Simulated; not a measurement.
# In2Te5 (layers cut from the bulk crystal): band gap by G0W0 on PBEsol

Aim: the quasiparticle gap of In2Te5 (layers cut from the bulk crystal), starting from PBEsol.

Main program and level: unnamed code; PBEsol, then G0W0 on it, plane waves, PAW.

## Step 1: Starting point

The cell holds 7 atoms: 5 Te and 2 In. Its edges and angles: a = 4.348 Å, b = 8.770 Å, c = 35.400 Å, α = 90.0°, β = 90.0°, γ = 75.7°. It derives from In2Te5. Vacuum lies along c.

The start is a generated structure, not a measured one. At the settings of the band run the largest force is still 0.07 eV/Å. Spin-orbit coupling is left out unless a step names it. The Coulomb interaction is cut off across the vacuum.

The logs state that the PAW files were generated under PBE.

## Step 2: Relaxing the structure

The structure is relaxed first.

This step: DFT, PBEsol-D3(BJ), plane waves, PAW; PAW set soft_1.

File input.yaml:

```yaml
crystal:
  lattice:
    - [4.3480003671, 0.0, 0.0]
    - [2.1709282202, 8.4971283626, 0.0]
    - [0.0, 0.0, 35.4]
  atoms:
    - { symbol: Te, position: [0.767573, 0.46512995, 0.4421152847] }
    - { symbol: Te, position: [0.02111837, 0.9752725, 0.4513786874] }
    - { symbol: In, position: [0.62442464, 0.76990815, 0.4684718642] }
    - { symbol: Te, position: [0.33039983, 0.38856743, 0.4996978549] }
    - { symbol: In, position: [0.00809204, 0.00641588, 0.5328234258] }
    - { symbol: Te, position: [0.60993045, 0.80107803, 0.5498276967] }
    - { symbol: Te, position: [0.84299499, 0.31261325, 0.5578847153] }
  periodic: [true, true, false]
kpoints:
  mp_grid: { grid: [6, 2, 1] }
hamiltonian:
  xc: pbesol
  dispersion: d3bj
  pseudopotentials: { kind: paw, paw: { folder: soft_1 }, xc_functional: pbe }
scf:
  occupations: { method: fermi_dirac, width: 0.02 }
relax:
  f_tol: 0.01
  max_steps: 100
  cell: {}
```

Run with:

```sh
$ dft run input.yaml --threads 8 --pin off --max-ram 17510MiB --backend cpu --events-out ev --progress --plain --runs-dir out
```

Numbers of over 12 decimals in the logs are rounded to 6 here.

What it wrote:

```text
Engine: dft, aarch64-unknown-linux-gnu
Pseudopotentials: kind: paw
Pseudopotential: Te, paw, valence charge 16, recommended cutoff 420 eV (normal), soft_1/Te.paw
Pseudopotential: In, paw, valence charge 13, recommended cutoff 420 eV (normal), soft_1/In.paw
Functional definition: PBEsol
  exchange = pbesol_x
  correlation = pbesol_c
Crystal: 7 atoms, lattice volume = 1307.871 Å³
Basis set: ecut = 420 eV, 25533 PW (Γ), exchange–correlation on 60×120×480 points (8 copies of the dense FFT grid, shifted against one another)
Bands: 64, of which v1, the nominal top of the filled ones, is band 53 counted from 1 (52 counted from 0)
Symmetry: 1 space group operations
Space group: P1 (ITA 1), of the structure as read, at distance tolerance 1.1e-4 Å
k-points: 8 of 12 (time reversal used)
Non-local potential: Te, projectors of the file, l = 0: 2, l = 1: 2, l = 2: 2, l = 3: 1
Non-local potential: In, projectors of the file, l = 0: 2, l = 1: 2, l = 2: 2, l = 3: 1
PAW form: soft (Blöchl's): semilocal exchange-correlation on the pseudo side does not see the compensation charge
PAW frozen core: Te, regenerated for the run's functional, and the local potential with it (the file was generated under x = pbe(κ = 0.804, μ = 0.219515), c = pbe(β = 0.066725))
PAW frozen core: In, regenerated for the run's functional, and the local potential with it (the file was generated under x = pbe(κ = 0.804, μ = 0.219515), c = pbe(β = 0.066725))
PAW one-centre angular grid: Te, 590 points (default); XC on 64 Gauss nodes
PAW one-centre angular grid: In, 590 points (default); XC on 64 Gauss nodes
Initial density: superposition of atomic densities (neutral atoms: chi_scale 0, normalization atom)
Initial wavefunctions: pseudopotential atomic-orbital guess
Functional: x = pbesol(κ = 0.804, μ = 0.123457), c = pbesol(β = 0.046)
iter 1 solved again at ethr=1.23e-3 eV; its pass at ethr=3.10e-3 eV (dr2=1.31e0 eV) is discarded
SCF iter   1: F=—  HF=-45561.820872 eV  |F-HF|=—  |Δ(HF+E_count)|=         —  Δρ=8.55e-3  dr2=1.29e0  ethr=1.23e-3  ⟨swp⟩=2.1  Hψ=3485  notcnv=0
preconditioner: auto → Resta (q_TF=auto, 1.795 Å⁻¹)  ε∞=1.5  [insulator: Δε(μ)=1.287 eV  Ē_g=11.368 eV  σ=0.020 eV  W_gap=1.00  n_scr=124 (ndim 8)  ℏωp=7.7 eV  f_vac=0.774  D(μ)=0.00/eV (n_scr^D=0)  ε∞_Penn≈1.5  vacuum switching on, ρ_ref=9.4e-3 e/Å³]
SCF iter   2: F=—  HF=-45561.477566 eV  |F-HF|=—  |Δ(HF+E_count)|=   3.43e-1  Δρ=4.26e-3  dr2=1.95e-1  ethr=1.22e-3  ⟨swp⟩=4.1  Hψ=990  notcnv=0
SCF iter   3: F=—  HF=-45561.474654 eV  |F-HF|=—  |Δ(HF+E_count)|=   2.91e-3  Δρ=1.69e-3  dr2=2.37e-1  ethr=1.84e-4  ⟨swp⟩=4.8  Hψ=1216  notcnv=0  defer=53
SCF iter   4: F=—  HF=-45561.512529 eV  |F-HF|=—  |Δ(HF+E_count)|=   3.79e-2  Δρ=1.88e-3  dr2=7.80e-1  ethr=1.84e-4  ⟨swp⟩=4.2  Hψ=640  notcnv=0  defer=53  recentre
SCF iter   5: F=—  HF=-45561.453058 eV  |F-HF|=—  |Δ(HF+E_count)|=   5.95e-2  Δρ=6.05e-4  dr2=2.40e-2  ethr=1.84e-4  ⟨swp⟩=3.5  Hψ=633  notcnv=0  defer=53
SCF iter   6: F=—  HF=-45561.451793 eV  |F-HF|=—  |Δ(HF+E_count)|=   1.27e-3  Δρ=1.95e-4  dr2=6.57e-4  ethr=2.26e-5  ⟨swp⟩=2.2  Hψ=611  notcnv=0  defer=53
SCF iter   7: F=—  HF=-45561.451949 eV  |F-HF|=—  |Δ(HF+E_count)|=   1.56e-4  Δρ=7.66e-5  dr2=9.12e-5  ethr=6.19e-7  ⟨swp⟩=3.6  Hψ=1018  notcnv=0  defer=53
SCF iter   8: F=—  HF=-45561.451911 eV  |F-HF|=—  |Δ(HF+E_count)|=   3.78e-5  Δρ=2.91e-5  dr2=1.75e-5  ethr=8.60e-8  ⟨swp⟩=3.0  Hψ=926  notcnv=0  defer=53
SCF iter   9: F=—  HF=-45561.451912 eV  |F-HF|=—  |Δ(HF+E_count)|=   1.11e-6  Δρ=8.69e-6  dr2=1.91e-6  ethr=1.65e-8  ⟨swp⟩=3.0  Hψ=798  notcnv=0  defer=53
SCF iter  10: F=—  HF=-45561.451913 eV  |F-HF|=—  |Δ(HF+E_count)|=   2.89e-7  Δρ=3.80e-6  dr2=5.55e-7  ethr=1.80e-9  ⟨swp⟩=3.2  Hψ=959  notcnv=0  defer=53
SCF iter  11: F=-45561.451913 eV  HF=-45561.451913 eV  |F-HF|=1.25e-8  |Δ(HF+E_count)|=   3.25e-8  Δρ=1.76e-6  dr2=6.41e-8  ethr=9.43e-11  ⟨swp⟩=4.8  Hψ=2427  notcnv=0
SCF 1 converged in 11 iterations: F = -45561.451913 eV  dr2 = 6.41e-8
  greatest PAW one-centre occupation: 0.999 electrons in one spin orbital (limit 2), on the Te atom at site 3 (counted from 0), in its partial waves of l = 2
relax step   1: F+E_penalty+E_count = -45561.45191259 eV  Δ(F+E_penalty+E_count) = +0.000e0 eV  max|allowed force component| = 3.049e-1 eV/Å  Δτ_max = 0.0000 Å  P = -1.513 N/m  Ω = 1307.871 Å³  fix = [c, alpha, beta]  reactions: c +0.000 N/m; alpha +0.000, beta +0.000 N/m/rad  (11 SCF iters, dr2 threshold 1.00e-7 eV, accepted)
[... from here on, the SCF cycles and remarks between the steps are left out ...]
relax step   2: F+E_penalty+E_count = -45561.52019811 eV  Δ(F+E_penalty+E_count) = -6.829e-2 eV  max|allowed force component| = 4.614e-1 eV/Å  Δτ_max = 0.1044 Å  P = -0.121 N/m  Ω = 1257.147 Å³  energy of the carried Pulay correction = +1.565e-3 eV  fix = [c, alpha, beta]  reactions: c -0.000 N/m; alpha +0.000, beta -0.000 N/m/rad  (8 SCF iters, dr2 threshold 7.00e-7 eV, accepted)
relax step   3: F+E_penalty+E_count = -45561.58790555 eV  Δ(F+E_penalty+E_count) = -6.771e-2 eV  max|allowed force component| = 1.211e-1 eV/Å  Δτ_max = 0.0977 Å  P = -0.302 N/m  Ω = 1233.325 Å³  energy of the carried Pulay correction = +2.337e-3 eV  fix = [c, alpha, beta]  reactions: c +0.000 N/m; alpha +0.000, beta -0.000 N/m/rad  (7 SCF iters, dr2 threshold 7.00e-7 eV, accepted)
relax step   4: F+E_penalty+E_count = -45561.58326528 eV  Δ(F+E_penalty+E_count) = +4.640e-3 eV  max|allowed force component| = 3.699e-1 eV/Å  Δτ_max = 0.1241 Å  P = -0.175 N/m  Ω = 1205.790 Å³  energy of the carried Pulay correction = +3.261e-3 eV  fix = [c, alpha, beta]  (7 SCF iters, dr2 threshold 7.00e-7 eV, rejected (line search))
relax step   5: F+E_penalty+E_count = -45561.60981394 eV  Δ(F+E_penalty+E_count) = -2.191e-2 eV  max|allowed force component| = 5.562e-2 eV/Å  Δτ_max = 0.0602 Å  P = -0.155 N/m  Ω = 1211.313 Å³  energy of the carried Pulay correction = +3.073e-3 eV  fix = [c, alpha, beta]  reactions: c +0.000 N/m; alpha +0.000, beta -0.000 N/m/rad  (13 SCF iters, accepted)
relax step   6: F+E_penalty+E_count = -45561.60834655 eV  Δ(F+E_penalty+E_count) = +1.467e-3 eV  max|allowed force component| = 8.736e-2 eV/Å  Δτ_max = 0.0720 Å  P = +0.019 N/m  Ω = 1199.329 Å³  energy of the carried Pulay correction = +3.482e-3 eV  fix = [c, alpha, beta]  (8 SCF iters, dr2 threshold 1.93e-7 eV, rejected (line search))
relax step   7: F+E_penalty+E_count = -45561.61503875 eV  Δ(F+E_penalty+E_count) = -5.225e-3 eV  max|allowed force component| = 2.241e-2 eV/Å  Δτ_max = 0.0360 Å  P = -0.019 N/m  Ω = 1202.407 Å³  energy of the carried Pulay correction = +3.377e-3 eV  fix = [c, alpha, beta]  reactions: c -0.000 N/m; alpha +0.000, beta +0.000 N/m/rad  (12 SCF iters, accepted)
relax step   8: F+E_penalty+E_count = -45561.61536170 eV  Δ(F+E_penalty+E_count) = -3.229e-4 eV  max|allowed force component| = 3.576e-2 eV/Å  Δτ_max = 0.0147 Å  P = -0.003 N/m  Ω = 1200.648 Å³  energy of the carried Pulay correction = +3.437e-3 eV  fix = [c, alpha, beta]  reactions: c +0.000 N/m; alpha +0.000, beta -0.000 N/m/rad  (7 SCF iters, dr2 threshold 3.14e-8 eV, accepted)
relax step   9: F+E_penalty+E_count = -45561.61548373 eV  Δ(F+E_penalty+E_count) = -1.220e-4 eV  max|allowed force component| = 1.257e-3 eV/Å  Δτ_max = 0.0041 Å  P = +0.003 N/m  Ω = 1200.537 Å³  energy of the carried Pulay correction = +3.441e-3 eV  fix = [c, alpha, beta]  reactions: c +0.000 N/m; alpha -0.000, beta -0.000 N/m/rad  (6 SCF iters, dr2 threshold 7.99e-8 eV, accepted)
relax step  10: F+E_penalty+E_count = -45561.61238512 eV  Δ(F+E_penalty+E_count) = +3.099e-3 eV  max|allowed force component| = 1.390e-3 eV/Å  Δτ_max = 0.0000 Å  P = -0.002 N/m  Ω = 1200.537 Å³  fix = [c, alpha, beta]  reactions: c -0.000 N/m; alpha +0.000, beta -0.000 N/m/rad  stress off target by 5.66e-3 N/m on what of the cell is left free  SCF on the basis re-selected at this cell (its energy is not comparable with the rows above)  (8 SCF iters)
basis re-selected at this cell: Δ(F+E_penalty+E_count) = +3.099e-3 eV, ΔP = -0.005 N/m vs the last step (what re-selecting the basis moved, of the pressure what is left beyond the Pulay correction that the steps carried, after the strain that the cell walked since its last selection, with what the two solves' SCF thresholds leave and, on support functions, any second-order correction that the steps lacked; it is no m [...]
SCF converged after 8 iterations
Free energy (F): -45561.612385 eV
Harris-Foulkes:  -45561.612385 eV  (|F-HF|=2.11e-10)
Internal energy: -45561.612385 eV  (E = F + TS)
E sigma→0 (E₀):  -45561.612385 eV
Fermi energy:    -4.397019 eV
--- Per-component energies (eV) ---
  E_band       = -2798.572336
  E_kinetic    = 1300.544587
  E_local      = -218979.450612  (includes V_loc(G=0)·N_el)
  E_nonlocal   = 997.479177
  E_hartree    = 108551.244058
  E_xc         = -890.586747
  E_vxc        = -687.905162  (∫ρ·V_xc dr)
  E_paw        = -31241.549721  (= ΣΔE_a)
  E_vpaw       = -2531.729097  (= ΣTr[D̂ρ^β])
  E_aug_tail   = 0.000681  (compensation charges beyond the density's cutoff)
  E_ewald      = 94700.046895
  E_disp       = -1.686566  (pairwise vdW)
  E_core_change = 2.345863  (= ΣΔE_core)
  E_smearing   = -0.000000  (= −TS)
  E_closure    = -0.000000  (closes the sum)
  Σ components = -45561.612385   (vs F -45561.612385, Δ=0.00e0)
--- Forces (eV/Å), atoms counted from 1 ---
  atom   1  Te    -0.00046548     0.00039558    -0.00117624
  atom   2  Te     0.00125738    -0.00041624    -0.00138993
  atom   3  In    -0.00123260    -0.00105464    -0.00102064
  atom   4  Te    -0.00002237     0.00097388     0.00020514
  atom   5  In    -0.00046152     0.00116619     0.00132120
  atom   6  Te     0.00013122    -0.00136795     0.00125509
  atom   7  Te     0.00079339     0.00030303     0.00080470
  max |Σ_I F_I| component: 6.85e-7 eV/Å
--- 2D stress c σ (N/m, compression-positive) ---
        0.001542       0.001241       0.000000
        0.001241      -0.005447      -0.000000
        0.000000      -0.000000      -0.000000
  P = ½ c Tr σ = -0.0020 N/m
--- Relaxed structure (9 steps of the walk, 7 accepted, 1 SCFs on fresh bases) ---
  F+E_penalty+E_count = -45561.61238512 eV   max|allowed force component| = 1.390e-3 eV/Å   (the final SCF, on the basis selected at the relaxed cell)
  cell:  # Å, volume = 1200.5369 Å³
    - [4.228488, -0.011640, 0]
    - [2.088509, 8.014487, 0]
    - [0, 0, 35.4]
  atoms:
    - { symbol: Te, position: [0.784025, 0.448865, 0.441560] }
    - { symbol: Te, position: [0.018270, 0.987990, 0.451712] }
    - { symbol: In, position: [0.625359, 0.767520, 0.468420] }
    - { symbol: Te, position: [0.314908, 0.388387, 0.500323] }
    - { symbol: In, position: [0.00467946, 0.00935886, 0.532193] }
    - { symbol: Te, position: [0.611645, 0.788928, 0.548903] }
    - { symbol: Te, position: [0.845646, 0.327936, 0.559089] }
```

The job ended after 80 s (8 threads of Arm Neoverse V1, shared host; peak memory 2.7 GiB; 9 min of CPU time).

The steps of the relaxation:

```tsv
step	energy less that of the first step (eV)	largest force component (eV/Å)	volume (Å³)
1	0.0000	0.3049	1307.87
2	-0.0683	0.4614	1257.15
3	-0.1360	0.1211	1233.33
4	-0.1314	0.3699	1205.79
5	-0.1579	0.0556	1211.31
6	-0.1564	0.0874	1199.33
7	-0.1631	0.0224	1202.41
8	-0.1634	0.0358	1200.65
9	-0.1636	0.0013	1200.54
10*	-0.1605	0.0014	1200.54
```

Relaxation steps marked * repeat the geometry before them on a plane-wave basis chosen anew for their cell, so energy and pressure can jump there. Relaxation steps 4, 6 were tried and not accepted.

```tsv
cell as run	before	after	change
a (Å)	4.348	4.229	-2.7 %
b (Å)	8.770	8.282	-5.6 %
γ (°)	75.67	75.55	-0.2 %
```

The atoms that moved most (Å, along periodic axes as changes of fractional coordinates times the final cell, across vacuum about the mean position):

```tsv
atom	dx	dy	dz	length
Te7	0.043	0.123	0.043	0.137
Te1	0.036	-0.131	-0.020	0.137
Te6	-0.018	-0.097	-0.033	0.104
Te2	0.015	0.102	0.012	0.104
Te4	-0.066	-0.001	0.022	0.070
In5	-0.008	0.024	-0.022	0.034
In3	-0.001	-0.019	-0.002	0.019
```

## Step 3: Bands along the symmetry lines

Levels along a band path and on the mesh show where this functional puts the band edges.

This step: DFT, PBEsol, plane waves, PAW; PAW set soft_1.

The cell differs from the one that the last finished run ended in (c 35.400 → 31.500 Å).

File input.yaml:

```yaml
crystal:
  lattice:
    - [4.228487683, -0.0116396108, 0.0]
    - [2.0885094771, 8.0144874126, 0.0]
    - [0.0, 0.0, 31.5]
  atoms:
    - { symbol: Te, position: [0.7840247173, 0.4488648215, 0.4339600375] }
    - { symbol: Te, position: [0.0182698143, 0.9879904907, 0.4453697112] }
    - { symbol: In, position: [0.6253592229, 0.7675202704, 0.4641463237] }
    - { symbol: Te, position: [0.31490829, 0.3883867409, 0.4999985192] }
    - { symbol: In, position: [0.0046794644, 0.0093588637, 0.535814166] }
    - { symbol: Te, position: [0.6116453762, 0.7889277517, 0.5545930285] }
    - { symbol: Te, position: [0.8456464348, 0.3279362512, 0.5660399625] }
  periodic: [true, true, false]
kpoints:
  mp_grid: { grid: [6, 2, 1] }
  band_path:
    path: [[0, 0, 0], [0.5, 0, 0], [0.5, 0.5, 0], [0, 0.5, 0], [0, 0, 0]]
    npoints: 10
hamiltonian:
  xc: pbesol
  pseudopotentials: { kind: paw, paw: { folder: soft_1 }, xc_functional: pbe }
scf:
  occupations: { method: fermi_dirac, width: 0.02 }
  n_extra_bands: 6
output:
  eigenvalues: true
  forces: true
  stress: true
  write_density: true
  write_potential: true
  elf: true
  volumetric_format: npy
```

What it wrote:

```text
[...]
Crystal: 7 atoms, lattice volume = 1068.274 Å³
Basis set: ecut = 420 eV, 20775 PW (Γ), exchange–correlation on 60×120×432 points (8 copies of the dense FFT grid, shifted against one another)
Bands: 59, of which v1, the nominal top of the filled ones, is band 53 counted from 1 (52 counted from 0)
Symmetry: 1 space group operations
[...]
k-points: 8 of 12 (time reversal used)
[...]
SCF iter  11: F=-45559.925829 eV  HF=-45559.925829 eV  |F-HF|=1.88e-8  |Δ(HF+E_count)|=   3.12e-8  Δρ=1.34e-6  dr2=3.93e-8  ethr=9.43e-11  ⟨swp⟩=20.2  Hψ=4909  notcnv=0
SCF 1 converged in 11 iterations: F = -45559.925829 eV  dr2 = 3.93e-8
[...]
NSCF: frozen V_eff on 41 k-points
WARN: The output density's exchange-correlation potential varies sharply where the density is thin. Do not read a vacuum level from v_tot or v_xc, or from such a field of the output density. On a cell that repeats whose density bears no net charge and no dipole along the vacuum's axis use v_es (v_loc + v_h of the components); under efield.dipole_correction with no amplitude use v_es + v_field, which holds any externa [...]
SCF converged after 11 iterations
Free energy (F): -45559.925829 eV
[...]
Internal energy: -45559.925829 eV  (E = F + TS)
E sigma→0 (E₀):  -45559.925829 eV
Fermi energy:    -4.397132 eV
[...]
--- Forces (eV/Å), atoms counted from 1 ---
  atom   1  Te    -0.00034480     0.00336786    -0.06920640
  atom   2  Te     0.00124017     0.00028235    -0.05387384
  atom   3  In    -0.00118387    -0.00645386    -0.02991321
  atom   4  Te    -0.00002164     0.00100074     0.00015625
  atom   5  In    -0.00050770     0.00655864     0.03020463
  atom   6  Te     0.00014743    -0.00201018     0.05373020
  atom   7  Te     0.00066920    -0.00272145     0.06890206
  max |Σ_I F_I| component: 2.41e-5 eV/Å
--- 2D stress c σ (N/m, compression-positive) ---
        0.814520       0.001549       0.000000
        0.001549       0.821396       0.000000
        0.000000       0.000000       0.000000
  P = ½ c Tr σ = 0.8180 N/m
--- Band table (eV; the first three rows and the last of 8) ---
  k-point 0: bands = [... 49 lower, -5.6355, -5.4832, -5.4733, -5.1966, -3.8617, -3.5802, -3.4413, -2.8620, ... 2 higher]
  k-point 1: bands = [... 49 lower, -5.8850, -5.7578, -5.2278, -4.9325, -3.5723, -3.3150, -2.8750, -2.3210, ... 2 higher]
  k-point 2: bands = [... 49 lower, -6.1008, -5.7611, -5.1459, -5.1151, -3.4579, -3.2584, -2.9768, -2.5830, ... 2 higher]
  k-point 7: bands = [... 49 lower, -6.4896, -6.0366, -5.9715, -5.8045, -3.4044, -2.9775, -2.7234, -2.1047, ... 2 higher]
```

The job ended after 29 s (8 threads; peak memory 3.7 GiB).

Numbers from this step:

| Property | Result |
| --- | --- |
| filled bands | 53 |
| gap | 1.071 eV |
| valence top at | Y |
| conduction bottom at | Γ |
| least direct gap | 1.335 eV |
| cell height | 31.50 Å |
| thickness between outer atoms | 4.161 Å |
| ionisation potential (top face) | 4.933 eV |
| electron affinity (top face) | 3.862 eV |

Over mesh and path the gap is 1.071 eV, from k = (0.000, 0.500, 0.000) to k = Γ. The least direct gap found is 1.335 eV, at k = Γ. The program's warnings for this run: xc potential rough in thin density.

The electronic bands at the labelled points (eV, zero at the top of the highest nominally filled band):

```tsv
point	band 50	band 51	band 52	band 53	band 54	band 55	band 56	band 57
Γ	-0.70	-0.55	-0.54	-0.26	1.07	1.35	1.49	2.07
halfway	-1.21	-0.89	-0.44	-0.32	1.66	1.91	2.15	2.61
X	-1.55	-1.05	-1.04	-0.87	1.56	1.97	2.22	2.83
halfway	-1.47	-1.15	-1.14	-0.89	1.87	1.91	2.12	2.80
S	-1.56	-1.10	-1.04	-0.87	1.53	1.96	2.21	2.83
halfway	-1.29	-1.17	-0.82	-0.29	1.81	2.18	2.52	2.60
Y	-0.95	-0.83	-0.30	0.00	1.36	1.62	2.06	2.61
halfway	-0.86	-0.83	-0.39	-0.15	1.24	1.50	2.06	2.13
Γ	-0.70	-0.55	-0.54	-0.26	1.07	1.35	1.49	2.07
```

ELF in the ca plane at fractional y = 0.009, with atoms of Te and In within 0.2 Å of it. It is the smooth field of the valence electrons, not physical close to the nuclei.

Ten even steps from '0' (0.00) to '9' (0.76), each cell a mean:
```
00000000000000147997311368421002332000000000
00000000000000136898644677423223321000000000
00000000000000013689877775222333321000000000
00000000000000001245676532112344421000000000
00000000000000000001122110012345432100000000
00000000000000000000111100002345432100000000
00000000000000000124555421012344431000000000
00000000000000012578887763222333321000000000
00000000000000125899765676323333321000000000
00000000000000137997422478432012331000000000
00000000000000147997200268420002332000000000
```
Columns run along c (16.0 Å, from fractional 0.20 to 0.71 of the cell), rows up along a (4.2 Å). Atoms in or near the plane, at fractional coordinates: Te at (0.45, 0.02), In at (0.54, 0.00).

Electrostatic potential energy in the ca plane at fractional y = 0.009, with atoms of Te and In within 0.2 Å of it. With pseudopotentials it is smooth inside the atoms' cores, unlike the true potential.

Ten even steps from '0' (-39 eV) to '9' (0 eV), each cell a mean:
```
99999999999999999983176148730000589999999999
99999999999999999986200278862014799999999999
99999999999999999998766789987667899999999999
99999999999999999999999999999889999999999999
99999999999999999999999999999999999999999999
99999999999999999999999999999999999999999999
99999999999999999999999999999999999999999999
99999999999999999999877899988788999999999999
99999999999999999997411478874235899999999999
99999999999999999984043058840001689999999999
99999999999999999972399237720000489999999999
```
Columns run along c (16.0 Å, from fractional 0.20 to 0.71 of the cell; values clipped at the 3rd and 97th percentile), rows up along a (4.2 Å). Atoms in or near the plane, at fractional coordinates: Te at (0.45, 0.02), In at (0.54, 0.00).

(Part 1 of 2 ends here.)

[Paths, hosts, dates, memory and timing lines, banners, echoed tables and standing remarks are left out of the program output.]

[Logs are printed without paths, hosts, clocks, repeated set-up lines and the standing remarks that a program may print on its own settings, such as how far it seeks lower states.]

[Runs of the session that timed out or met a known fault of the program may be left out.]

[Cells called generated may have been cut or substituted from an entry of the Crystallography Open Database or the Materials Project.]

[Hosts, paths, dates, database ids (printed as entryN), source tags and the programs' standing remarks are cut or masked in the printed files.]
